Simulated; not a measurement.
# V_O (0) in a 128-atom cell of ZnO (P6_3mc)

Aim: the structure, spin and electronic states of V_O in ZnO (P6_3mc) with charge 0. The model is a cell of 128 host atoms with 1 O taken out.

Program: an electronic-structure code. Level of theory: plane-wave PAW DFT, PBEsol and HSE06 form with 0.375 exact exchange; relaxation and single points of a defect supercell. Results are calculated unless marked as measured.

Report form: the programs' logs are mostly left out.

## 1. The structure

The cell holds 127 atoms: 64 Zn and 63 O. Its edges and angles: a = 15.356 Å, b = 15.356 Å, c = 12.302 Å, α = 125.3°, β = 125.3°, γ = 94.3°. It derives from ZnO (space group P6_3mc). Nearest the centre at fractional (0.553, 0.387, 0.500): Zn86 at 1.98 Å, Zn8 at 1.98 Å, Zn116 at 1.98 Å, Zn20 at 1.99 Å, O15 at 3.22 Å, O93 at 3.22 Å, O78 at 3.22 Å, O126 at 3.22 Å.

The host's dielectric constants go in as inputs: (5.34, 5.34, 5.37) for the electrons alone, (10.32, 10.32, 11.31) with the ions, computed on the host (DFPT, PBEsol).

The cell's shortest repeat is 12.3 Å.

## 2. Geometry, PBEsol

Each atom starts 0.05 Å or so off its site in a random direction: a symmetric start keeps its symmetry, and would miss off-centre moves and Jahn–Teller distortions. Forces are taken at one point at (¼, ¼, ¼).

Input file q0.relax/input.yaml:

```yaml
crystal:
  lattice:
    - [-4.87476053, 2.81444431, 5.22214903]
    - [4.87476053, -2.81444431, 5.22214903]
    - [1.62492018, 2.81444431, -5.22214903]
  atoms:
    - { symbol: Zn, position: [0.416622, 0.083289, 0.0] }
    - { symbol: Zn, position: [0.416622, 0.583289, 0.5] }
    - { symbol: Zn, position: [0.916622, 0.083289, 0.5] }
    - { symbol: Zn, position: [0.916622, 0.583289, 0.0] }
    - { symbol: Zn, position: [0.333289, 0.166622, 0.5] }
    - { symbol: Zn, position: [0.333289, 0.666622, 0.0] }
    - { symbol: Zn, position: [0.833289, 0.166622, 0.0] }
    - { symbol: Zn, position: [0.833289, 0.666622, 0.5] }
    - { symbol: O, position: [0.106866, 0.273533, 0.5] }
    - { symbol: O, position: [0.106866, 0.773533, 0.0] }
    - { symbol: O, position: [0.606866, 0.273533, 0.0] }
    - { symbol: O, position: [0.606866, 0.773533, 0.5] }
    - { symbol: O, position: [0.023533, 0.356866, 0.0] }
    - { symbol: O, position: [0.023533, 0.856866, 0.5] }
    - { symbol: O, position: [0.523533, 0.356866, 0.5] }
    - { symbol: O, position: [0.523533, 0.856866, 0.0] }
  supercell: [2, 2, 2]
  defects: [{ vacancy: 89 }]
basis:
  ecutwfc: 420
  xc_grid: 2
hamiltonian:
  xc: pbesol
  pseudopotentials: { kind: paw, paw: { folder: soft_1 }, xc_functional: pbe }
kpoints:
  mp_grid: { grid: [1, 1, 1], shift: [0.25, 0.25, 0.25] }
scf:
  occupations: { method: fixed }
  max_iter: 100
output:
  forces: true
  charged_corrections:
    epsilon: [5.34, 5.34, 5.37]
    static_epsilon: [10.32, 10.32, 11.31]
    defect_position: [0.553433, 0.386766, 0.5]
relax:
  f_tol: 0.02
  max_steps: 60
  random_displacement: { amplitude: 0.05, seed: 11 }
checkpoint:
  write: "../q0.relax.run"
  compress: false
  write_wavefunctions: true
  write_every: 100000
```

Launch:

```bash
$ dft run input.yaml --threads 32 --pin off --max-ram 84787MiB --backend cuda --events-out ev --progress --plain --runs-dir out --max-vram 78GiB
```

Run time: 7.4 s. Hardware: 1 × NVIDIA GB200 with 32 threads of Arm Neoverse V2, shared host; peak memory 2.3 GiB; 25 s of CPU time.

The steps of the relaxation:

```csv
step,energy less that of the first step (eV),largest force component (eV/Å)
1,0.0000,1.0547
2,-1.0848,0.6979
3,-1.8950,0.2267
4,-1.9185,0.0392
5,-1.9192,0.0084
```

The atoms that moved most (Å, from the sites as typed, ahead of the random displacement, the mean shift of all atoms taken out):

```csv
atom,dx,dy,dz,length
Zn20,0.000,-0.001,0.239,0.239
Zn86,0.174,-0.100,-0.070,0.213
Zn8,-0.001,0.199,-0.067,0.210
Zn116,-0.172,-0.098,-0.066,0.209
O92,0.043,-0.025,0.047,0.069
O95,0.023,-0.013,-0.059,0.064
O93,-0.045,-0.023,0.039,0.064
O15,-0.003,0.049,0.039,0.063
```

The largest force component ends at 0.0084 eV/Å, within the tolerance of 0.02 eV/Å. The energy fell by 1.92 eV, counted from the randomly displaced start.

Neighbours of the ideal centre at the end:

```csv
atom,distance (Å)
Zn20,1.750
Zn116,1.761
Zn86,1.766
Zn8,1.771
O92,3.151
O93,3.151
O126,3.152
O95,3.152
O78,3.158
O15,3.159
O106,3.185
O120,3.188
O91,3.191
O12,3.195
O73,3.198
O11,3.199
```

## 3. Single point on the relaxed structure

The relaxed structure is kept and the sampling changed to a 2×2×2 shifted mesh. This run also reports how far each state near the gap is spread.

The sampling is now a 2×2×2 shifted mesh.

Input file q0.semi/input.yaml:

```yaml
crystal:
  checkpoint: "../q0.relax.run"
  host: checkpoint
basis:
  ecutwfc: 420
  xc_grid: 2
hamiltonian:
  xc: pbesol
  pseudopotentials: { kind: paw, paw: { folder: soft_1 }, xc_functional: pbe }
kpoints:
  mp_grid: { grid: [2, 2, 2], shift: [0.5, 0.5, 0.5] }
scf:
  occupations: { method: fixed }
  max_iter: 100
output:
  forces: true
  charged_corrections:
    epsilon: [5.34, 5.34, 5.37]
    static_epsilon: [10.32, 10.32, 11.31]
    defect_position: [0.553433, 0.386766, 0.5]
  eigenvalues: true
  eigenstates: { localisation: true }
checkpoint:
  read: "../q0.relax.run"
  write: "../q0.semi.run"
  compress: false
  write_wavefunctions: false
  write_every: 100000
```

It took 9.4 s on 1 × NVIDIA GB200 with 32 threads; peak memory 2.8 GiB; 1.9 min of CPU time.

Under PBEsol at a 2×2×2 shifted mesh the largest force component on this structure is 0.05 eV/Å.

From eigenstates.tsv, first k-point; energies on the run's zero. The participation number counts the atoms that a state is spread over, of 127; bands count from 0.

```csv
spin,band,energy (eV),occupation,participation,largest share on,share
both,567,6.547,2.00,77.4,O90,0.02
both,568,6.655,2.00,86.9,O58,0.03
both,569,6.680,2.00,96.0,O47,0.02
both,570,6.724,2.00,66.8,O27,0.03
both,571,6.779,2.00,74.8,O121,0.02
both,572,6.994,2.00,22.3,Zn8,0.09
both,573,8.750,0.00,110.8,Zn86,0.02
both,574,9.008,0.00,102.7,Zn20,0.02
both,575,9.628,0.00,80.0,Zn116,0.04
both,576,9.883,0.00,94.7,O58,0.02
both,577,9.919,0.00,95.1,Zn86,0.03
```

Under PBEsol at the first k-point of a 2×2×2 shifted mesh, the highest filled state is spread over 22 of 127 atoms, and the lowest empty one, 1.76 eV above it, is spread over 111 of 127 atoms.

## 4. Geometry, HSE06 form with 0.375 exact exchange

A change of functional changes the forces, most of all where a carrier localises, so the structure is relaxed again under HSE06 form with 0.375 exact exchange.

The sampling is now the zone centre alone.

Input file q0.hrelax/input.yaml:

```yaml
crystal:
  checkpoint: "../q0.relax.run"
  host: checkpoint
basis:
  ecutwfc: 420
  xc_grid: 2
hamiltonian:
  xc: { preset: hse06, exx: 0.375 }
  pseudopotentials: { kind: paw, paw: { folder: soft_1 } }
kpoints:
  mp_grid: { grid: [1, 1, 1] }
scf:
  occupations: { method: fixed }
  max_iter: 100
output:
  forces: true
  charged_corrections:
    epsilon: [5.34, 5.34, 5.37]
    static_epsilon: [10.32, 10.32, 11.31]
    defect_position: [0.553433, 0.386766, 0.5]
relax:
  f_tol: 0.02
  max_steps: 40
  escape_saddle: false
checkpoint:
  read: "../q0.relax.run"
  write: "../q0.hrelax.run"
  compress: false
  write_wavefunctions: true
  write_every: 100000
```

Wall time 48 s (1 × NVIDIA GB200 with 32 threads); peak memory 3.1 GiB; 3.3 min of CPU time.

Step by step:

```csv
step,energy less that of the first step (eV),largest force component (eV/Å)
1,0.0000,0.5384
2,-0.0652,0.2476
3,-0.0837,0.0310
4,-0.0844,0.0163
```

The atoms that moved most (Å):

```csv
atom,dx,dy,dz,length
Zn20,0.002,0.000,-0.103,0.103
Zn86,-0.074,0.043,0.028,0.090
Zn8,0.000,-0.082,0.027,0.086
Zn116,0.070,0.041,0.026,0.085
O92,-0.015,0.009,-0.020,0.026
O93,0.019,0.008,-0.016,0.026
Zn23,-0.011,0.007,-0.022,0.026
O15,0.003,-0.019,-0.016,0.025
```

The largest force component ends at 0.0163 eV/Å, within the tolerance of 0.02 eV/Å. The energy fell by 0.08 eV.

Neighbours of the ideal centre at the end:

```csv
atom,distance (Å)
Zn116,1.846
Zn20,1.853
Zn86,1.856
Zn8,1.857
O126,3.173
O95,3.176
O93,3.177
O92,3.177
O78,3.180
O15,3.183
O106,3.207
O120,3.207
O91,3.214
O12,3.214
O73,3.220
O11,3.221
```

## 5. Single point on the relaxed structure

This run also reports how far each state near the gap is spread.

Input file q0.hyb/input.yaml:

```yaml
crystal:
  checkpoint: "../q0.hrelax.run"
  host: checkpoint
basis:
  ecutwfc: 420
  xc_grid: 2
hamiltonian:
  xc: { preset: hse06, exx: 0.375 }
  pseudopotentials: { kind: paw, paw: { folder: soft_1 } }
kpoints:
  mp_grid: { grid: [1, 1, 1] }
scf:
  occupations: { method: fixed }
  max_iter: 100
output:
  forces: true
  charged_corrections:
    epsilon: [5.34, 5.34, 5.37]
    static_epsilon: [10.32, 10.32, 11.31]
    defect_position: [0.553433, 0.386766, 0.5]
  eigenvalues: true
  eigenstates: { localisation: true }
checkpoint:
  read: "../q0.hrelax.run"
  write: "../q0.hyb.run"
  compress: false
  write_wavefunctions: false
  write_every: 100000
```

Elapsed: 16 s, on 1 × NVIDIA GB200 with 32 threads; peak memory 3.1 GiB.

Under HSE06 form with 0.375 exact exchange at the zone centre alone, the highest filled state is spread over 12 of 127 atoms, and the lowest empty one, 2.60 eV above it, is spread over 122 of 127 atoms.

## 6. Single point

The energy is taken again at one point at (¼, ¼, ¼), on the same structure.

The sampling is now one point at (¼, ¼, ¼).

q0.hybq/input.yaml, as its differences from q0.hyb/input.yaml of step 5:

```diff
@@ -10,3 +10,3 @@
 kpoints:
-  mp_grid: { grid: [1, 1, 1] }
+  mp_grid: { grid: [1, 1, 1], shift: [0.25, 0.25, 0.25] }
 scf:
@@ -21,6 +21,5 @@
   eigenvalues: true
-  eigenstates: { localisation: true }
 checkpoint:
   read: "../q0.hrelax.run"
-  write: "../q0.hyb.run"
+  write: "../q0.hybq.run"
   compress: false
```

Run time: 37 s. Hardware: 1 × NVIDIA GB200 with 32 threads; peak memory 5.9 GiB; 3 min of CPU time.

Under HSE06 form with 0.375 exact exchange at one point at (¼, ¼, ¼) the largest force component on this structure is 0.16 eV/Å, so it isn't at rest in these settings. Filled and empty levels lie 3.08 eV apart.

## 7. Summary of results

```
charge                                                                                              : 0
total moment                                                                                        : none, the run has no spin polarisation
energy gained in the first finished relaxation of this state as set up                              : 1.92 eV, from the randomly displaced start
largest displacement from the ideal sites (HSE06 form with 0.375 exact exchange)                    : 0.14 Å, counted against the far atoms
atoms nearest to the centre (HSE06 form with 0.375 exact exchange)                                  : Zn 1.85, Zn 1.85, Zn 1.86, Zn 1.86, O 3.17, O 3.18, O 3.18, O 3.18, O 3.18, O 3.18, O 3.21, O 3.21, O 3.21, O 3.21 Å
highest filled state at the first k-point (PBEsol, 2×2×2 shifted mesh)                              : spread over 22 of 127 atoms
lowest empty state at the first k-point (PBEsol, 2×2×2 shifted mesh)                                : 1.76 eV above it, spread over 111 of 127 atoms
highest filled state at the first k-point (HSE06 form with 0.375 exact exchange, zone centre alone) : spread over 12 of 127 atoms
lowest empty state at the first k-point (HSE06 form with 0.375 exact exchange, zone centre alone)   : 2.60 eV above it, spread over 122 of 127 atoms
```

What this shows: At charge 0 the cell relaxes by 1.92 eV from its start (a figure that depends in part on that start) in its first finished relaxation; after the last one (HSE06 form with 0.375 exact exchange) atoms stand up to 0.14 Å from the ideal sites; at the first k-point (PBEsol, 2×2×2 shifted mesh) the highest filled state is spread over 22 of 127 atoms and the lowest empty one lies 1.76 eV above it. place-levels (HSE06 form with 0.375 exact exchange) holds charge 0 at 0 μB, and puts (+1/0) at 2.22 eV (no change of the lowest state) above the valence top, with a gap of 3.40 eV. The energy fell by 1.919 eV from the randomly displaced start; against the sites as typed, Zn20 ends farthest off, by 0.24 Å, once the mean shift is taken out. Under HSE06 form with 0.375 exact exchange, from the first step to the last the energy fell by 0.084 eV, and the largest move was 0.10 Å (Zn20). What this leaves open (HSE06 form with 0.375 exact exchange results): sampling at the zone centre alone can move energies of charged and open-shell states by tenths of an eV or more in cells of this size.

[Logs are printed without paths, hosts, clocks, repeated set-up lines and the standing remarks that a program may print on its own settings, such as how far it seeks lower states.]

[Hosts, paths, dates, database ids (printed as entryN), source tags and the programs' standing remarks are cut or masked in the printed files.]

[A defect's name tells the site on which it was built; relaxed atoms can leave that site.]

[For some hosts the program warned that the k-mesh of the response run may be too coarse for force constants and the static dielectric constant; such warnings are not shown here.]
